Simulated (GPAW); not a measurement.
## Local fields in the dielectric function of CaO (Fm-3m)

Aim: the dielectric function of CaO (Fm-3m), with and without local fields.

Method: PBE and many-body steps on it, plane waves, in GPAW 26.7.0.

## Step 1: Set-up

Symmetry: Fm-3m, No. 225, cubic system. The conventional cell has a = 4.807 Å, b = 4.807 Å, c = 4.807 Å, α = 90.00°, β = 90.00°, γ = 90.00°. Nearest to Ca lie 6 O at 2.40 Å. O has 6 Ca at 2.40 Å nearest. Farther neighbours and most contacts between anions are not listed.

Structure file:

```
Ca O
1.0
     0.00000    2.40356    2.40356
     2.40356    0.00000    2.40356
     2.40356    2.40356    0.00000
Ca O
1 1
Direct
  0.00000 0.00000 0.00000
  0.50000 0.50000 0.50000
```

The cell and positions are those that the Materials Project relaxed with its own functionals (PBE, PBE+U or r2SCAN), kept fixed.

## Step 2: Empty states on the mesh, 10×10×10 mesh, 36 bands

This step: GPAW 26.7.0; DFT, PBE, plane waves, PAW.

The sums over transitions need many empty states on a uniform mesh; this step solves for them.

File run.py:

```python
import json
import numpy as np
from gpaw.mpi import world
from gpaw import GPAW

calc = GPAW('gs.gpw').fixed_density(kpts={'size': (10, 10, 10), 'gamma': True},
    nbands=42,
    convergence={'bands': 36},
    txt='nscf.txt')
calc.write('full.gpw', mode='all')
res = {}
kpts = calc.get_ibz_k_points()
res['kpts'] = kpts
res['eigenvalues'] = [calc.get_eigenvalues(kpt=k) for k in range(len(kpts))]
res['n_electrons'] = calc.get_number_of_electrons()

if world.rank == 0:
    with open('result.json', 'w') as f:
        json.dump(res, f, default=lambda x: x.tolist())
```

Run with:

```sh
$ mpirun -n 4 gpaw python run.py
```

Numbers of over 12 decimals in the logs are rounded to 6 here.

The program printed:

```text
Diagonalizing LCAO Hamiltonian
Converting LCAO to pw mode
convergence criteria:
- Maximum integral of absolute [eigenst]ate change: 4e-08 eV^2 / valence electron
maximum number of iterations: 100

SCF iterations
|iter     |     time |      energy | eigst |  dens |
|iter:   1|  |             | +3.89 |       |
|iter:   2|  |             | +2.35 |       |
|iter:   3|  |             | +1.25 |       |
[...]
|iter:  10|  |             | -6.32 |       |
|iter:  11|  |             | -7.17 |       |
|iter:  12|  |             | -7.81c|       |
SCF steps: 12
  __  _  _
 | _ |_)|_||  |
 |__||  | ||/\| - 26.7.0

Input parameters:
  mode=PW(ecut=600.0),
  convergence={'bands': 36},
  gpts=array([20, 20, 20]),
  kpts=MonkhorstPack(size=(10, 10, 10), gamma=True),
  maxiter=100,
  nbands=42,
  occupations=Occupations(name='fermi-dirac', width=0.001, fixmagmom=False),
  parallel={},
  xc=XC(name='PBE')
# Writing to full.gpw (mode='all')
  [... matrices ...]

timing:  # [seconds]
  Total: 0.044  # ━━━━━━━━━━━━━━━━━━━━━━━━━━━━━━━━━━━━━━━━━━━━━━━━━━━━━━━━━━━
```

Elapsed: 11 s, on 4 MPI ranks of Arm Neoverse V1, shared host; peak memory 0.65 GiB.

This step gave:

- gap: 3.693 eV
- k of the valence top: 0, 0, 0
- k of the conduction bottom: 0.5, 0.5, 0
- least direct gap: 4.066 eV
- k points computed: 47
- lowest point of the top converged band, above the valence top: 48.70 eV

On this mesh the gap is 3.693 eV.

## Step 3: RPA response

The response function is computed on a frequency grid, with local fields up to the given cutoff.

This step: linear response, RPA, on PBE, plane waves, PAW.

File run.py:

```python
import json
import numpy as np
from gpaw.mpi import world
from gpaw.response.df import DielectricFunction

df = DielectricFunction('full.gpw',
    ecut=50,
    nbands=36,
    eta=0.2,
    frequencies={'type': 'nonlinear', 'domega0': 0.05, 'omega2': 10.0},
    intraband=False,
    txt='df.txt')
res = {'optical': {}, 'eels': []}
for d in 'x':
    y0, y = df.get_dielectric_function(direction=d, xc='RPA', filename=None)
    res['optical'][d] = [y0.real, y0.imag, y.real, y.imag]
res['w'] = df.get_frequencies()
for q_c in [[0.1, 0, 0], [0.2, 0, 0], [0.5, 0, 0], [0.8, 0, 0], [1.2, 0, 0]]:
    res['eels'].append(df.get_eels_spectrum(q_c=q_c, xc='RPA', filename=None))

if world.rank == 0:
    with open('result.json', 'w') as f:
        json.dump(res, f, default=lambda x: x.tolist())
```

Run with:

```sh
$ mpirun -n 4 gpaw python run.py
```

The program printed:

```text
Using integrator: PointIntegrator
NonLinearFrequencyDescriptor(from 0.000 to 90.317 eV, 382 points)
Nonperiodic BCs:  [False False False]
Using integrator: PointIntegrator
NonLinearFrequencyDescriptor(from 0.000 to 90.317 eV, 382 points)
Nonperiodic BCs:  [False False False]

Calculating chi0 body with:
    Ground state adapter containing:
    Number of spins: 1
    Number of kpoints: 1000
    Number of irreducible kpoints: 47
    Number of completely occupied states: 8
    Number of partially occupied states: 8
    Occupied states memory: 0.9765625 M / cpu

    Linear response parametrization:
    q_c: [0.0, 0.0, 0.0]
    Number of frequency points: 382
    Planewave cutoff: 50.0
    Number of bands: 36
    Number of planewaves: 15
    Broadening (eta): 0.2
    comm.size: 4
    kncomm.size: 4
    blockcomm.size: 1

    Memory estimate of potentially large arrays:
        chi0_wGG: 1.311493 M / cpu
Integrating chi0 body.

Symmetries of q_c:
    Direct symmetries (Uq -> q): 48
    Indirect symmetries (TUq -> q): 0
In total 48 allowed symmetries.

  [... matrices ...]
47 groups of equivalent kpoints. 95.3% reduction.

Integral kind: spectral function

Calculating chi0 optical extensions with:
    Ground state adapter containing:
    Number of spins: 1
    Number of kpoints: 1000
    Number of irreducible kpoints: 47
    Number of completely occupied states: 8
    Number of partially occupied states: 8
    Occupied states memory: 0.9765625 M / cpu

    Linear response parametrization:
    Number of frequency points: 382
    Planewave cutoff: 50.0
    Number of bands: 36
    Number of planewaves: 15
    Broadening (eta): 0.2
Integrating chi0 head and wings.

Symmetries of q_c:
    Direct symmetries (Uq -> q): 48
    Indirect symmetries (TUq -> q): 0
In total 48 allowed symmetries.

  [... matrices ...]
47 groups of equivalent kpoints. 95.3% reduction.

Integral kind: spectral function wings

Calculating chi0 body with:
    Ground state adapter containing:
    Number of spins: 1
    Number of kpoints: 1000
    Number of irreducible kpoints: 47
    Number of completely occupied states: 8
    Number of partially occupied states: 8
    Occupied states memory: 0.9765625 M / cpu

    Linear response parametrization:
    q_c: [0.1, 0.0, 0.0]
    Number of frequency points: 382
    Planewave cutoff: 50.0
    Number of bands: 36
    Number of planewaves: 18
    Broadening (eta): 0.2
    comm.size: 4
    kncomm.size: 4
    blockcomm.size: 1

    Memory estimate of potentially large arrays:
        chi0_wGG: 1.888550 M / cpu
Integrating chi0 body.

Symmetries of q_c:
    Direct symmetries (Uq -> q): 6
    Indirect symmetries (TUq -> q): 0
In total 6 allowed symmetries.

  [... matrices ...]
220 groups of equivalent kpoints. 78.0% reduction.

Integral kind: spectral function

[... 4 further calls ...]
```

Run time: 12 s. Hardware: 4 MPI ranks; peak memory 0.88 GiB.

Numbers from this step:

```
ε at zero frequency           : 3.609
the same without local fields : 3.844
```

The static value is 3.61.

RPA, broadening 0.2 eV. ε₂ against photon energy; read off at these points:

```
photon energy (eV)  xx, no local fields  xx, local fields
               0.0                    0                 0
               1.0               0.0193            0.0175
               2.0               0.0462            0.0417
               3.0                0.103            0.0923
               4.0                0.518             0.451
               5.0                 1.94              1.70
               6.0                 3.10              2.78
               7.0                 3.28              3.04
               8.0                 4.59              4.29
               8.4                 5.25              4.98
               9.0                 4.75              4.57
               9.4                 5.81              5.69
              10.0                 4.08              4.06
              11.0                 1.62              1.63
              12.0                0.654             0.637
              13.0                0.487             0.441
              14.0                0.507             0.460
              15.0                 1.48              1.41
              15.2                 1.54              1.52
              16.0                 1.25              1.18
              17.0                 1.00             0.882
              18.0                0.837             0.728
              19.0                0.961              1.06
              20.0                0.710             0.741
              21.0                0.535             0.450
              22.0                0.588             0.400
              23.0                0.952             0.503
              24.0                 1.31             0.546
              25.0                 1.73             0.632
              26.0                 2.25             0.603
              27.0                 3.25             0.603
              27.2                 3.40             0.651
              28.0                 2.43             0.898
              29.0                 1.35              1.31
              30.0                0.804              1.91
              30.8                0.503              2.16
              31.0                0.455              2.00
              32.0                0.310              1.34
              33.0                0.386             0.815
              34.0                0.292             0.715
              35.0                0.228             0.772
              36.0                0.154             0.640
              37.0                0.146             0.343
              38.0                0.154             0.261
              39.0                0.146             0.235
```

The loss function, xx has structure finer than the step of the table below, so its rows give means over 1 eV, whole bins alone (the curve runs from 0 to 39.8 eV). Peaks (eV: height): 12.2: 1.76, 19.4: 0.790, 37.0: 2.26.

Optical limit, local fields. The loss function, xx by energy loss; means over each step:

```
energy loss (eV)  loss function, xx
               1            0.00133
               2            0.00294
               3            0.00572
               4             0.0213
               5             0.0647
               6              0.101
               7              0.124
               8              0.135
               9              0.174
              10              0.228
              11              0.441
              12               1.43
              13              0.824
              14              0.313
              15              0.358
              16              0.561
              17              0.616
              18              0.532
              19              0.633
              20              0.678
              21              0.489
              22              0.327
              23              0.300
              24              0.295
              25              0.337
              26              0.286
              27              0.244
              28              0.256
              29              0.284
              30              0.348
              31              0.494
              32              0.790
              33               1.17
              34               1.20
              35               1.15
              36               1.55
              37               2.10
              38               1.52
              39              0.988
```

The -Im 1/eps(q) has structure finer than the step of the table below, so its rows give means over 2 eV, whole bins alone (the curve runs from 0 to 39.8 eV). Peaks (eV: height): q = 0.226 1/A 12.2: 1.78, 19.4: 0.791, 37.0: 1.96; q = 0.453 1/A 12.2: 1.70, 16.8: 0.651, 19.4: 0.758, 37.2: 1.77; q = 1.132 1/A 12.2: 1.08, 19.6: 0.568, 24.4: 0.483, 38.2: 1.16; q = 1.811 1/A 12.4: 0.336, 24.2: 0.402, 31.2: 0.817, 37.2: 1.05; q = 2.717 1/A 32.4: 0.402.

RPA, local fields; q along the first reciprocal vector. Table of -Im 1/eps(q) by energy loss; means over each step:

```
energy loss (eV)  q = 0.226 1/A  q = 0.453 1/A  q = 1.132 1/A  q = 1.811 1/A  q = 2.717 1/A
               2        0.00291        0.00260        0.00167        0.00104         4.5e-4
               4         0.0227         0.0153        0.00499        0.00391        0.00168
               6         0.0932         0.0813         0.0347         0.0312         0.0158
               8          0.141          0.137          0.122         0.0815         0.0404
              10          0.237          0.241          0.204          0.122         0.0695
              12           1.12           1.06          0.683          0.229         0.0340
              14          0.399          0.385          0.289          0.187         0.0370
              16          0.558          0.530          0.318          0.151         0.0485
              18          0.551          0.519          0.365          0.192         0.0730
              20          0.649          0.625          0.448          0.238         0.0898
              22          0.333          0.328          0.240          0.186         0.0881
              24          0.319          0.346          0.407          0.315          0.140
              26          0.309          0.320          0.374          0.282          0.143
              28          0.272          0.283          0.330          0.314          0.170
              30          0.364          0.390          0.476          0.531          0.199
              32          0.732          0.756          0.778          0.760          0.355
              34           1.08           1.04          0.736          0.497          0.243
              36           1.33           1.24          0.806          0.705          0.299
              38           1.60           1.51           1.10          0.935          0.412
```

## Step 4: ALDA response

This step: linear response, ALDA, on PBE, plane waves, PAW.

run.py: that of step 3 with these lines changed.

```diff
@@ -14,7 +14,7 @@
 for d in 'x':
-    y0, y = df.get_dielectric_function(direction=d, xc='RPA', filename=None)
+    y0, y = df.get_dielectric_function(direction=d, xc='ALDA', filename=None)
     res['optical'][d] = [y0.real, y0.imag, y.real, y.imag]
 res['w'] = df.get_frequencies()
-for q_c in [[0.1, 0, 0], [0.2, 0, 0], [0.5, 0, 0], [0.8, 0, 0], [1.2, 0, 0]]:
-    res['eels'].append(df.get_eels_spectrum(q_c=q_c, xc='RPA', filename=None))
+for q_c in [[0.5, 0, 0]]:
+    res['eels'].append(df.get_eels_spectrum(q_c=q_c, xc='ALDA', filename=None))
```

Run with:

```sh
$ mpirun -n 4 gpaw python run.py
```

The program printed:

```text
Using integrator: PointIntegrator
NonLinearFrequencyDescriptor(from 0.000 to 90.317 eV, 382 points)
Nonperiodic BCs:  [False False False]
Using integrator: PointIntegrator
NonLinearFrequencyDescriptor(from 0.000 to 90.317 eV, 382 points)
Nonperiodic BCs:  [False False False]

Calculating chi0 body with:
    Ground state adapter containing:
    Number of spins: 1
    Number of kpoints: 1000
    Number of irreducible kpoints: 47
    Number of completely occupied states: 8
    Number of partially occupied states: 8
    Occupied states memory: 0.9765625 M / cpu

    Linear response parametrization:
    q_c: [0.0, 0.0, 0.0]
    Number of frequency points: 382
    Planewave cutoff: 50.0
    Number of bands: 36
    Number of planewaves: 15
    Broadening (eta): 0.2
    comm.size: 4
    kncomm.size: 4
    blockcomm.size: 1

    Memory estimate of potentially large arrays:
        chi0_wGG: 1.311493 M / cpu
Integrating chi0 body.

Symmetries of q_c:
    Direct symmetries (Uq -> q): 48
    Indirect symmetries (TUq -> q): 0
In total 48 allowed symmetries.

  [... matrices ...]
47 groups of equivalent kpoints. 95.3% reduction.

Integral kind: spectral function

Calculating chi0 optical extensions with:
    Ground state adapter containing:
    Number of spins: 1
    Number of kpoints: 1000
    Number of irreducible kpoints: 47
    Number of completely occupied states: 8
    Number of partially occupied states: 8
    Occupied states memory: 0.9765625 M / cpu

    Linear response parametrization:
    Number of frequency points: 382
    Planewave cutoff: 50.0
    Number of bands: 36
    Number of planewaves: 15
    Broadening (eta): 0.2
Integrating chi0 head and wings.

Symmetries of q_c:
    Direct symmetries (Uq -> q): 48
    Indirect symmetries (TUq -> q): 0
[...]
(0,0)   1.00000000  0.99997458  yes
      (1,-1)  0.00000000  0.00000000  yes
      (1,0)   0.00000000  0.00000000  yes
[...]
In total: 1.000000 of the surface norm square is covered on average
      In total: 1.000000 of the surface norm square could be covered on average

    RSHE of atom 1
      (l,m)   max weight  avg weight  included
[...]
In total: 1.000000 of the surface norm square is covered on average
      In total: 1.000000 of the surface norm square could be covered on average

  [... matrices ...]

Calculating chi0 body with:
    Ground state adapter containing:
    Number of spins: 1
    Number of kpoints: 1000
    Number of irreducible kpoints: 47
    Number of completely occupied states: 8
    Number of partially occupied states: 8
    Occupied states memory: 0.9765625 M / cpu

    Linear response parametrization:
    q_c: [0.5, 0.0, 0.0]
    Number of frequency points: 382
    Planewave cutoff: 50.0
    Number of bands: 36
    Number of planewaves: 22
    Broadening (eta): 0.2
    comm.size: 4
    kncomm.size: 4
    blockcomm.size: 1

    Memory estimate of potentially large arrays:
        chi0_wGG: 2.821167 M / cpu
Integrating chi0 body.

Symmetries of q_c:
    Direct symmetries (Uq -> q): 12
    Indirect symmetries (TUq -> q): 0
In total 12 allowed symmetries.

  [... matrices ...]
116 groups of equivalent kpoints. 88.4% reduction.

Integral kind: spectral function

Calculating ALDA kernel
Calculating f(G)
    Calculating PAW corrections

    RSHE of atom 0
      (l,m)   max weight  avg weight  included
[...]
[... further lines of this kind ...]
      In total: 1.000000 of the surface norm square is covered on average
      In total: 1.000000 of the surface norm square could be covered on average

    RSHE of atom 1
      (l,m)   max weight  avg weight  included
[...]
(4,-2)  0.00000000  0.00000000  yes
      (4,-1)  0.00000000  0.00000000  yes
      In total: 1.000000 of the surface norm square is covered on average
      In total: 1.000000 of the surface norm square could be covered on average
```

It took 5.6 s on 4 MPI ranks; peak memory 0.87 GiB; 22 s of CPU time.

This step gave:

```yaml
eps_at_zero_frequency: 3.736
the_same_without_local_fields: 3.844
```

The static value is 3.74.

The ε₂ has structure finer than the step of the table below, so its rows give means over 2 eV, whole bins alone (the curve runs from 0 to 39.8 eV). Peaks (eV: height): xx, no local fields 9.4: 5.81, 15.2: 1.54, 27.2: 3.40; xx, local fields 9.4: 5.80, 15.2: 1.55, 29.6: 2.81.

ALDA, broadening 0.2 eV. The ε₂ by photon energy; means over each step:

```
photon energy (eV)  xx, no local fields  xx, local fields
                 2               0.0509            0.0482
                 4                0.779             0.721
                 6                 2.81              2.66
                 8                 4.30              4.18
                10                 4.00              4.01
                12                0.725             0.728
                14                0.686             0.658
                16                 1.24              1.24
                18                0.982             0.978
                20                0.653             0.721
                22                0.669             0.575
                24                 1.37             0.818
                26                 2.27             0.944
                28                 2.49              1.78
                30                0.821              2.29
                32                0.371             0.700
                34                0.302             0.506
                36                0.166             0.270
                38                0.153             0.164
```

(Part 1 of 2 ends here.)

[Paths, hosts, dates, memory and timing lines, banners, echoed tables and standing remarks are left out of the program output.]

[Logs are printed without paths, hosts, clocks, repeated set-up lines and the standing remarks that a program may print on its own settings, such as how far it seeks lower states.]

[Runs of the session that timed out or met a known fault of the program may be left out.]

[Hosts, paths, dates, database ids (printed as entryN), source tags and the programs' standing remarks are cut or masked in the printed files.]
